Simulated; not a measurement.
## Magnetic state of Rb2CoF4 from several starts

A self-consistent run ends on one state, which hangs on the start. Several orders of Rb2CoF4 are therefore started and their energies compared.

Method: PBEsol with U = 3.5 eV on Co d; plane-wave spin-polarised DFT, collinear, default PAW files, self-consistent single point.

## 1. Starting point

The structure is tetragonal, space group I4/mmm (No. 139). The conventional cell has a = 4.204 Å, b = 4.204 Å, c = 13.878 Å, α = 90.00°, β = 90.00°, γ = 90.00°. Nearest to Rb lie 9 F at 2.89 to 2.97 Å. Nearest to Co lie 6 F at 2.04 to 2.10 Å. F has 2 Co at 2.10 Å and 4 Rb at 2.91 Å nearest. F has 1 Co at 2.04 Å and 5 Rb at 2.89 to 2.97 Å nearest. Farther neighbours and most contacts between anions are not listed.

## 2. Order 1, typed as ferro +

The first start has every moment pointing the same way.

input.yaml

```yaml
crystal:
  lattice:
    - [-2.101867, 2.101867, 6.938967]
    - [2.101867, -2.101867, 6.938967]
    - [2.101867, 2.101867, -6.938967]
  atoms:
    - { symbol: Rb, position: [0.645246, 0.645246, 0.0] }
    - { symbol: Rb, position: [0.354754, 0.354754, 0.0] }
    - { symbol: Co, position: [0.0, 0.0, 0.0], spin: 3.0 }
    - { symbol: F, position: [0.0, 0.5, 0.5] }
    - { symbol: F, position: [0.5, 0.0, 0.5] }
    - { symbol: F, position: [0.85329, 0.85329, 0.0] }
    - { symbol: F, position: [0.14671, 0.14671, 0.0] }
magnetization:
  spin_polarized: true
kpoints:
  mp_grid: { grid: [10, 10, 10] }
hamiltonian:
  xc: pbesol
  hubbard:
    sites: [{ species: Co, l: d, u_eff: 3.5 }]
    projectors: ortho-atomic
scf:
  occupations: { method: fermi_dirac, width: 0.1 }
checkpoint:
  write: ground.run
  compress: false
  write_wavefunctions: false
  write_every: 100000
```

Run with:

```
> dft run input.yaml --threads 4 --pin off --max-ram 15360MiB --backend cpu --events-out ev --progress --plain --runs-dir out
```

Numbers of over 12 decimals in the logs are rounded to 6 here.

The program printed:

```text
basis.fft_grid_basis auto: the FFT boxes are laid along the combinations [[1, 0, 1], [0, 1, 1], [0, 0, 1]] of the cell's own vectors, 4.204, 4.204 and 7.549 Å long. The dense box has 30×30×54 points. Along the cell's own vectors, as sized, it would have 54×54×54, 3.24 times as many. Of the 16 symmetry operations that the crystal satisfies within crystal.symmetry.tolerance (time reversal apart; of a slab, those that k [...]
Engine: dft, aarch64-unknown-linux-gnu
Pseudopotentials: kind: paw
Pseudopotential: Rb, paw, valence charge 9, recommended cutoff 420 eV (normal), Rb.paw
Pseudopotential: Co, paw, valence charge 17, recommended cutoff 420 eV (normal), Co.paw
Pseudopotential: F, paw, valence charge 7, recommended cutoff 420 eV (normal), F.paw
Functional definition: PBEsol
  exchange = pbesol_x
  correlation = pbesol_c
Crystal: 7 atoms, lattice volume = 122.621 Å³
Basis set: ecut = 420 eV, 2347 PW (Γ), FFT grids on a1+a3, a2+a3, a3
Bands: 40, of which v1, the nominal top of the filled ones, is band 32 counted from 1 (31 counted from 0)
Symmetry: 16 space group operations
Space group: I4/mmm (ITA 139), of the structure as read, at distance tolerance 5.0e-5 Å
Magnetic group: BNS 139.531 (UNI 1191), of the structure as read, at distance tolerance 5.0e-5 Å
k-points: 102 of 1000
Non-local potential: Rb, projectors of the file, l = 0: 3, l = 1: 2, l = 2: 2
Non-local potential: Co, projectors of the file, l = 0: 3, l = 1: 2, l = 2: 3, l = 3: 1
Non-local potential: F, projectors of the file, l = 0: 2, l = 1: 2, l = 2: 1
PAW form: soft (Blöchl's): semilocal exchange-correlation on the pseudo side does not see the compensation charge
PAW frozen core: Rb, regenerated for the run's functional, and the local potential with it (the file was generated under x = pbe(κ = 0.804, μ = 0.219515), c = pbe(β = 0.066725))
PAW frozen core: Co, regenerated for the run's functional, and the local potential with it (the file was generated under x = pbe(κ = 0.804, μ = 0.219515), c = pbe(β = 0.066725))
PAW frozen core: F, regenerated for the run's functional, and the local potential with it (the file was generated under x = pbe(κ = 0.804, μ = 0.219515), c = pbe(β = 0.066725))
PAW one-centre angular grid: Rb, 110 points (default); XC on 64 Gauss nodes
PAW one-centre angular grid: Co, 590 points (default); XC on 64 Gauss nodes
PAW one-centre angular grid: F, 110 points (default); XC on 64 Gauss nodes
Initial density: superposition of atomic densities (chi_scale 0.1, normalization cell, long waves kept (reshape's long-wave potential 0.21 eV rms))
Starting moments: Σ|m| = 3 μB on 1 of 7 sites
Initial wavefunctions: pseudopotential atomic-orbital guess
Functional: x = pbesol(κ = 0.804, μ = 0.123457), c = pbesol(β = 0.046)
SCF iter   1: F=—  HF=-14755.320548 eV  |F-HF|=—  |Δ(HF+E_count)|=         —  Δρ=3.16e-1 (↑1.35e-1 ↓3.16e-1)  dr2=1.86e2  dr2_m=1.43e1  M=0.744 μB ∫|m|=0.761 μB  β_m=0.30  ethr=3.10e-3  ⟨swp⟩=8.0  Hψ=36677  notcnv=0  defer=11
preconditioner: auto → Kerker (q_TF=auto, 2.442 Å⁻¹)  [metal: Δε(μ)=0.000 eV  Ē_g=13.133 eV  σ=0.100 eV  W_gap=0.00  n_scr=32 (ndim 8)  ℏωp=23.9 eV  f_vac=0.044  D(μ)=9.98/eV (n_scr^D=120)]
spin=Collinear: Kerker preconditioning applied to the charge; magnetization (m = ρ↑ − ρ↓) channel mixes plain (no charge-response kernel on spin).
SCF iter   2: F=—  HF=-14733.539757 eV  |F-HF|=—  |Δ(HF+E_count)|=    2.18e1  Δρ=9.01e-2 (↑3.68e-2 ↓9.01e-2)  dr2=8.40e0  dr2_m=1.58e0  M=3.041 μB ∫|m|=3.045 μB  β_m=1.00  ethr=3.10e-3  ⟨swp⟩=4.0  Hψ=23009  notcnv=0  defer=476
SCF iter   3: F=—  HF=-14731.884206 eV  |F-HF|=—  |Δ(HF+E_count)|=    1.66e0  Δρ=2.90e-2 (↑2.65e-2 ↓2.90e-2)  dr2=2.87e0  dr2_m=1.11e-2  M=3.000 μB ∫|m|=3.013 μB  β_m=1.00  ethr=3.10e-3  ⟨swp⟩=3.9  Hψ=18778  notcnv=0  defer=178
SCF iter   4: F=—  HF=-14732.017350 eV  |F-HF|=—  |Δ(HF+E_count)|=   1.33e-1  Δρ=1.16e-2 (↑1.16e-2 ↓1.14e-2)  dr2=9.57e-1  dr2_m=9.85e-3  M=3.000 μB ∫|m|=3.014 μB  β_m=0.30  ethr=3.10e-3  ⟨swp⟩=3.0  Hψ=18535  notcnv=0  defer=427
Mixer restart at iter 4: flushing history
spin-set hold released at iteration 4 (site moments contracting): the magnetisation degrees of freedom join the quasi-Newton model from the next iteration; the mixer history was flushed
SCF iter   5: F=—  HF=-14732.164765 eV  |F-HF|=—  |Δ(HF+E_count)|=   1.47e-1  Δρ=1.15e-2 (↑7.13e-3 ↓1.15e-2)  dr2=6.54e-1  dr2_m=2.08e-2  M=3.000 μB ∫|m|=3.021 μB  β_m=0.65  ethr=1.52e-3  ⟨swp⟩=2.0  Hψ=10747  notcnv=0  defer=430
SCF iter   6: F=—  HF=-14732.428279 eV  |F-HF|=—  |Δ(HF+E_count)|=   2.64e-1  Δρ=4.48e-3 (↑4.37e-3 ↓4.48e-3)  dr2=2.96e-1  dr2_m=2.46e-3  M=3.000 μB ∫|m|=3.022 μB  β_m=0.80  ethr=1.04e-3  ⟨swp⟩=3.9  Hψ=16400  notcnv=0  defer=452
SCF iter   7: F=—  HF=-14732.368963 eV  |F-HF|=—  |Δ(HF+E_count)|=   5.93e-2  Δρ=2.68e-3 (↑2.33e-3 ↓2.68e-3)  dr2=9.24e-2  dr2_m=6.29e-4  M=3.000 μB ∫|m|=3.022 μB  β_m=0.90  ethr=4.70e-4  ⟨swp⟩=2.7  Hψ=14642  notcnv=0  defer=512
SCF iter   8: F=—  HF=-14732.358126 eV  |F-HF|=—  |Δ(HF+E_count)|=   1.08e-2  Δρ=3.50e-3 (↑2.49e-3 ↓3.50e-3)  dr2=4.53e-2  dr2_m=5.11e-4  M=3.000 μB ∫|m|=3.021 μB  β_m=0.84  ethr=1.47e-4  ⟨swp⟩=2.2  Hψ=12174  notcnv=0  defer=512
SCF iter   9: F=—  HF=-14732.346435 eV  |F-HF|=—  |Δ(HF+E_count)|=   1.17e-2  Δρ=1.12e-3 (↑1.12e-3 ↓1.12e-3)  dr2=1.30e-2  dr2_m=3.93e-5  M=3.000 μB ∫|m|=3.022 μB  β_m=0.87  ethr=7.18e-5  ⟨swp⟩=2.2  Hψ=15700  notcnv=0  defer=503
[...]
SCF 1 converged in 18 iterations: F = -14732.343733 eV  dr2 = 1.28e-8
  greatest PAW one-centre occupation: 1.004 electrons in one spin orbital (limit 2), on the Co atom at site 2 (counted from 0), in its partial waves of l = 1
Symmetry: 4 space group operations
k-points: 282 of 1000
Initial density: read from a saved state, or passed on in memory by an earlier SCF of this step, an earlier step, the calling program or the single point that the run made first
Starting moments: Σ|m| = 3 μB on 1 of 7 sites; this step starts from the density that it was given
[...]
preconditioner: auto → Resta (q_TF=auto, 2.442 Å⁻¹)  ε∞=3.6  [insulator: Δε(μ)=2.745 eV  Ē_g=15.553 eV  σ=0.100 eV  W_gap=1.00  n_scr=32 (ndim 8)  ℏωp=24.9 eV  f_vac=0.127  D(μ)=0.00/eV (n_scr^D=0)  ε∞_Penn≈3.6]
spin=Collinear: Resta preconditioning applied to the charge; magnetization (m = ρ↑ − ρ↓) channel mixes plain (no charge-response kernel on spin).
[...]
SCF 2 converged in 8 iterations: F = -14733.083130 eV  dr2 = 1.17e-8
[...]
eigensolver tolerance schedule: the retry pair's looser diagonalisation over-reported the residual by 23759.64 of it (diagonalisation noise at an unbounded share of the residual, at the tolerance the schedule requests for it); recorded, not acted on — ethr = c·dr2/N_el stays at c = 1.0e-1
preconditioner: auto → Resta (q_TF=auto, 2.442 Å⁻¹)  ε∞=3.6  [insulator: Δε(μ)=3.117 eV  Ē_g=15.570 eV  σ=0.100 eV  W_gap=1.00  n_scr=32 (ndim 8)  ℏωp=24.9 eV  f_vac=0.126  D(μ)=0.00/eV (n_scr^D=0)  ε∞_Penn≈3.6]
spin=Collinear: Resta preconditioning applied to the charge; magnetization (m = ρ↑ − ρ↓) channel mixes plain (no charge-response kernel on spin).
SCF iter   2: F=—  HF=-14733.083131 eV  |F-HF|=—  |Δ(HF+E_count)|=   9.60e-7  Δρ=1.38e-6 (↑1.16e-6 ↓1.38e-6)  dr2=3.68e-9  dr2_m=5.44e-10  M=3.000 μB ∫|m|=3.027 μB  β_m=0.56  ethr=1.17e-11  ⟨swp⟩=8.7  Hψ=101284  notcnv=0
SCF iter   3: F=-14733.083130 eV  HF=-14733.083131 eV  |F-HF|=1.20e-9  |Δ(HF+E_count)|=  9.09e-11  Δρ=8.91e-7 (↑8.91e-7 ↓8.77e-7)  dr2=1.76e-9  dr2_m=1.95e-10  M=3.000 μB ∫|m|=3.027 μB  ethr=5.85e-12  ⟨swp⟩=1.0  Hψ=61758  notcnv=0
SCF 3 converged in 3 iterations: F = -14733.083130 eV  dr2 = 1.76e-9
Initial wavefunctions: those read from a saved state, or passed on in memory by an earlier step or the calling program
iter 1 solved again at ethr=2.79e-12 eV; its pass at ethr=1.59e-6 eV (dr2=1.76e-9 eV) is discarded
SCF iter   1: F=—  HF=-14733.083131 eV  |F-HF|=—  |Δ(HF+E_count)|=         —  Δρ=8.89e-7 (↑8.89e-7 ↓8.76e-7)  dr2=1.76e-9  dr2_m=1.95e-10  M=3.000 μB ∫|m|=3.027 μB  ethr=2.79e-12  ⟨swp⟩=1.0  Hψ=107538  notcnv=0
spin=Collinear: Resta preconditioning applied to the charge; magnetization (m = ρ↑ − ρ↓) channel mixes plain (no charge-response kernel on spin).
SCF iter   2: F=—  HF=-14733.083131 eV  |F-HF|=—  |Δ(HF+E_count)|=   1.55e-7  Δρ=1.89e-5 (↑1.30e-5 ↓1.89e-5)  dr2=8.72e-7  dr2_m=4.81e-8  M=3.000 μB ∫|m|=3.027 μB  ethr=1.59e-6  ⟨swp⟩=1.0  Hψ=72135  notcnv=0
SCF iter   3: F=-14733.083131 eV  HF=-14733.083131 eV  |F-HF|=2.89e-9  |Δ(HF+E_count)|=   1.50e-7  Δρ=1.26e-6 (↑6.77e-7 ↓1.26e-6)  dr2=3.53e-9  dr2_m=2.73e-10  M=3.000 μB ∫|m|=3.027 μB  ethr=1.59e-10  ⟨swp⟩=1.0  Hψ=47376  notcnv=0
an SCF along what the orbitals of the run's state read of its open shells (or to have them read: on a GPU, or by another smearing), with 12 of the crystal's symmetry operations given up (282 k-points in place of 102), reached no lower state that the run goes on to. This is no proof of a minimum
Symmetry: 2 space group operations
k-points: 504 of 1000
iter 1 solved again at ethr=2.90e-12 eV; its pass at ethr=1.59e-6 eV (dr2=1.83e-9 eV) is discarded
SCF iter   1: F=—  HF=-14733.083131 eV  |F-HF|=—  |Δ(HF+E_count)|=         —  Δρ=9.37e-7 (↑9.19e-7 ↓9.37e-7)  dr2=1.83e-9  dr2_m=2.11e-10  M=3.000 μB ∫|m|=3.027 μB  ethr=2.90e-12  ⟨swp⟩=1.0  Hψ=200738  notcnv=0
spin=Collinear: Resta preconditioning applied to the charge; magnetization (m = ρ↑ − ρ↓) channel mixes plain (no charge-response kernel on spin).
SCF iter   2: F=—  HF=-14733.083129 eV  |F-HF|=—  |Δ(HF+E_count)|=   1.88e-6  Δρ=3.64e-5 (↑1.19e-5 ↓3.64e-5)  dr2=8.22e-7  dr2_m=2.50e-7  M=3.000 μB ∫|m|=3.027 μB  ethr=1.59e-6  ⟨swp⟩=1.0  Hψ=128874  notcnv=0
SCF iter   3: F=-14733.083130 eV  HF=-14733.083130 eV  |F-HF|=1.08e-9  |Δ(HF+E_count)|=   1.84e-6  Δρ=1.82e-6 (↑1.48e-6 ↓1.82e-6)  dr2=3.54e-9  dr2_m=7.62e-10  M=3.000 μB ∫|m|=3.027 μB  ethr=1.59e-10  ⟨swp⟩=2.0  Hψ=112561  notcnv=0
an SCF along what the orbitals of the run's state read of its open shells (or to have them read: on a GPU, or by another smearing), with 14 of the crystal's symmetry operations given up (504 k-points in place of 102), reached no lower state that the run goes on to. This is no proof of a minimum
SCF converged after 3 iterations
Stability not told: the SCF's own minimisation came to no verdict on its close; the lowest value that the minimisation read is 2.7e-2 (residual 2.4e-4): no lower mode is shown, and none is ruled out
Magnetization: 3.0000 μB (33.0000 up, 30.0000 down)
Absolute magnetization: 3.0253 μB (∫|ρ↑−ρ↓|, with the PAW one-centre terms)
Spin contamination: 0.0031 ħ² per cell (⟨S²⟩ above its minimum at these occupations)
Per-site moments (μB) at R_I (Å): [(0.000305661, 1.190979), (0.000305661, 1.190979), (2.607101, 0.839863), (0.052879, 0.8670201375), (0.052879, 0.8670201375), (0.036119, 0.839863), (0.036119, 0.839863)]
Free energy (F): -14733.083130 eV
Harris-Foulkes:  -14733.083131 eV  (|F-HF|=1.20e-9)
Internal energy: -14733.083130 eV  (E = F + TS)
E sigma→0 (E₀):  -14733.083130 eV
Entropy (-TS):   -0.000000 eV (-0.000 meV/atom)
Fermi energy:    5.884480 eV
--- Per-component energies (eV) ---
  E_band       = -714.581890
  E_kinetic    = 1648.953970
  E_local      = -9024.265087  (includes V_loc(G=0)·N_el)
  E_nonlocal   = 1113.480942
  E_hartree    = 3632.776725
  E_xc         = -726.770091
  E_vxc        = -877.265791  (∫ρ·V_xc dr)
  E_hubbard    = 0.416276  (on-site DFT+U / exact-exchange correction)
  E_vhub       = -11.824976  (the Hubbard potential's part of the band-sum identity)
  E_paw        = -7398.646600  (= ΣΔE_a)
  E_vpaw       = -829.224895  (= ΣTr[D̂ρ^β])
  E_aug_tail   = 0.008087  (compensation charges beyond the density's cutoff)
  E_ewald      = -3979.642883
  E_core_change = 0.605531  (= ΣΔE_core)
  E_smearing   = -0.000000  (= −TS)
  E_closure    = -0.000000  (closes the sum)
  Σ components = -14733.083130   (vs F -14733.083130, Δ=0.00e0)
--- Band table (eV; the first three rows and the last of 564) ---
  k-point 0 ↑: bands = [... 28 lower, 2.2023, 2.2323, 2.5160, 2.7938, 2.8054, 8.1776, 11.2381, 11.5247, ... 4 higher]
  k-point 1 ↑: bands = [... 28 lower, 2.1075, 2.2918, 2.5255, 2.7691, 3.0109, 8.5148, 11.3249, 11.5850, ... 4 higher]
  k-point 2 ↑: bands = [... 28 lower, 2.2614, 2.5863, 2.7040, 2.7902, 3.3640, 9.3675, 11.4707, 11.6049, ... 4 higher]
  k-point 281 ↓: bands = [... 28 lower, 3.4784, 3.9049, 7.4499, 7.9135, 7.9767, 9.5429, 9.9766, 10.8568, ... 4 higher]
Occupation matrices written to <dir>
```

Elapsed: 13 min, on 4 threads of Arm Neoverse V1, shared host; peak memory 9.9 GiB; 50 min of CPU time.

Site moment by atom:

```
atom  site moment (μB)
 Rb1              0.00
 Rb2              0.00
 Co3              2.61
  F4              0.05
  F5              0.05
  F6              0.04
  F7              0.04
```

The run ends ferromagnetic, with moments up to 2.61 μB.

## 3. Order 2, typed as antiferro q=(0,0,1/2) +−

Wavevectors q are in fractions of the reciprocal vectors of the first cell as typed.

Opposed moments come next; the k mesh has the same density, so that energies compare.

To compare like with like, the orbital state of the lowest run so far is carried over.

This order needs a doubled cell of 14 atoms.

input.yaml

```yaml
crystal:
  lattice:
    - [-2.101867, 2.101867, 6.938967]
    - [2.101867, -2.101867, 6.938967]
    - [4.203734, 4.203734, -13.877934]
  atoms:
    - { symbol: Rb, position: [0.645246, 0.645246, 0.0] }
    - { symbol: Rb, position: [0.645246, 0.645246, 0.5] }
    - { symbol: Rb, position: [0.354754, 0.354754, 0.0] }
    - { symbol: Rb, position: [0.354754, 0.354754, 0.5] }
    - { symbol: Co, position: [0.0, 0.0, 0.0], spin: 3.0 }
    - { symbol: Co, position: [0.0, 0.0, 0.5], spin: -3.0 }
    - { symbol: F, position: [0.0, 0.5, 0.25] }
    - { symbol: F, position: [0.0, 0.5, 0.75] }
    - { symbol: F, position: [0.5, 0.0, 0.25] }
    - { symbol: F, position: [0.5, 0.0, 0.75] }
    - { symbol: F, position: [0.85329, 0.85329, 0.0] }
    - { symbol: F, position: [0.85329, 0.85329, 0.5] }
    - { symbol: F, position: [0.14671, 0.14671, 0.0] }
    - { symbol: F, position: [0.14671, 0.14671, 0.5] }
magnetization:
  spin_polarized: true
kpoints:
  mp_grid: { grid: [10, 10, 5] }
hamiltonian:
  xc: pbesol
  hubbard:
    occupation_matrices:
      a2_more:
        matrix:
          - [0.9969, 0.0, 0.0, 0.0, 0.0]
          - [0.0, 0.998, 0.0, 0.0, 0.0]
          - [0.0, 0.0, 0.998, 0.0, 0.0]
          - [0.0, 0.0, 0.0, 0.9974, 0.0]
          - [0.0, 0.0, 0.0, 0.0, 0.998]
      a2_less:
        matrix:
          - [0.1597, 0.0562, -0.0562, 0.0, 0.168]
          - [0.0562, 0.5902, 0.376, 0.116, 0.2534]
          - [-0.0562, 0.376, 0.5902, 0.116, -0.2534]
          - [0.0, 0.116, 0.116, 0.1184, 0.0]
          - [0.168, 0.2534, -0.2534, 0.0, 0.7825]
    sites:
      - { site: 4, l: d, u_eff: 3.5, starting_ns: [{ spin: up, occupation_matrix: a2_more }, { spin: down, occupation_matrix: a2_less }] }
      - { site: 5, l: d, u_eff: 3.5, starting_ns: [{ spin: up, occupation_matrix: a2_less }, { spin: down, occupation_matrix: a2_more }] }
    projectors: ortho-atomic
scf:
  occupations: { method: fermi_dirac, width: 0.1 }
  lower_state_search: "off"
checkpoint:
  write: ground.run
  compress: false
  write_wavefunctions: false
  write_every: 100000
```

The program printed:

```text
Warning: crystal.symmetry: narrowed to the stabiliser of the occupation matrices — unitary ops 8 → 4, anti-unitary 8 → 4; lowered by the specified shells (site 4, l: d), (site 5, l: d); largest admitted image defect 8.9e-16, smallest excluded 5.1e-1 — at a splitting's scale: the group the occupation matrices' own texture admits
[...]
Crystal: 14 atoms, lattice volume = 245.242 Å³
Basis set: ecut = 420 eV, 4761 PW (Γ), FFT grids on a1+a2+a3, a2, −a1+a2
Bands: 80, of which v1, the nominal top of the filled ones, is band 63 counted from 1 (62 counted from 0)
Symmetry: 4 space group operations
k-points: 156 of 500
[...]
Starting moments: Σ|m| = 6 μB on 2 of 14 sites
[...]
SCF iter   1: F=—  HF=-29508.237495 eV  |F-HF|=—  |Δ(HF+E_count)|=         —  Δρ=2.39e-1 (↑2.39e-1 ↓2.39e-1)  dr2=3.60e2  dr2_m=2.74e1  M=0.000 μB ∫|m|=0.855 μB  β_m=0.30  ethr=3.10e-3  ⟨swp⟩=6.0  Hψ=49038  notcnv=0  defer=1045
[...]
SCF iter  21: F=-29466.240702 eV  HF=-29466.240702 eV  |F-HF|=3.69e-9  |Δ(HF+E_count)|=   9.73e-8  Δρ=1.05e-6 (↑1.05e-6 ↓1.05e-6)  dr2=3.40e-9  dr2_m=8.13e-10  M=0.000 μB ∫|m|=5.854 μB  ethr=5.13e-11  ⟨swp⟩=3.0  Hψ=32339  notcnv=0
SCF 1 converged in 21 iterations: F = -29466.240702 eV  dr2 = 3.40e-9
[...]
SCF converged after 21 iterations
Magnetization: 0.0000 μB (63.0000 up, 63.0000 down)
Absolute magnetization: 5.8518 μB (∫|ρ↑−ρ↓|, with the PAW one-centre terms)
[...]
Per-site moments (μB) at R_I (Å): [(0.000489527, 1.190979), (-0.000489527, 1.190979), (0.000489527, 1.190979), (-0.000489527, 1.190979), (2.585381, 0.839863), (-2.585381, 0.839863), (-1.706977746055185e-17, 0.8670201375), (2.9090339260890594e-17, 0.867020), (2.2958409091844865e-18, 0.8670201375), (5.446276232113022e-19, 0.867020), (0.033586, 0.839863), (-0.033586, 0.839863), (0.033586, 0.839863), (-0.033586, 0.839863)]
Free energy (F): -29466.240702 eV
[...]
Internal energy: -29466.240701 eV  (E = F + TS)
E sigma→0 (E₀):  -29466.240702 eV
Entropy (-TS):   -0.000000 eV (-0.000 meV/atom)
Fermi energy:    5.898077 eV
[...]
--- Specified on-site occupations, and those of the state reported ---
  electrons in the specified blocks: 14.4586 specified, 14.4901 found
  site 5 (l=d) ↑: largest change of an orbital's occupation 0.0267; electrons 2.2410 specified, 2.2566 found; spectral distance 0.0123
  site 4 (l=d) ↓: largest change of an orbital's occupation 0.0267; electrons 2.2410 specified, 2.2566 found; spectral distance 0.0123
[...]
Occupation matrices written to <dir>
```

Elapsed: 1.8 min, on 4 threads; peak memory 4 GiB.

Site moment by atom:

```
atom  site moment (μB)
 Rb1              0.00
 Rb2              0.00
 Rb3              0.00
 Rb4              0.00
 Co5              2.59
 Co6             -2.59
  F7              0.00
  F8              0.00
  F9              0.00
 F10              0.00
 F11              0.03
 F12             -0.03
 F13              0.03
 F14             -0.03
```

The run ends antiferromagnetic, with moments up to 2.59 μB, 5.32 meV an atom below the first run in free energy.

(Continued in part 2 of 2.)

[Logs and program files are shortened in this print: banners, set-up blocks, solver, clock and traceback lines can be left out without a mark of their own.]

[Logs are printed without paths, hosts, clocks, repeated set-up lines and the standing remarks that a program may print on its own settings, such as how far it seeks lower states.]

[Hosts, paths, dates, database ids (printed as entryN), source tags and the programs' standing remarks are cut or masked in the printed files.]

[Where a cell is said to come from a database of computed structures, the database is the Materials Project.]
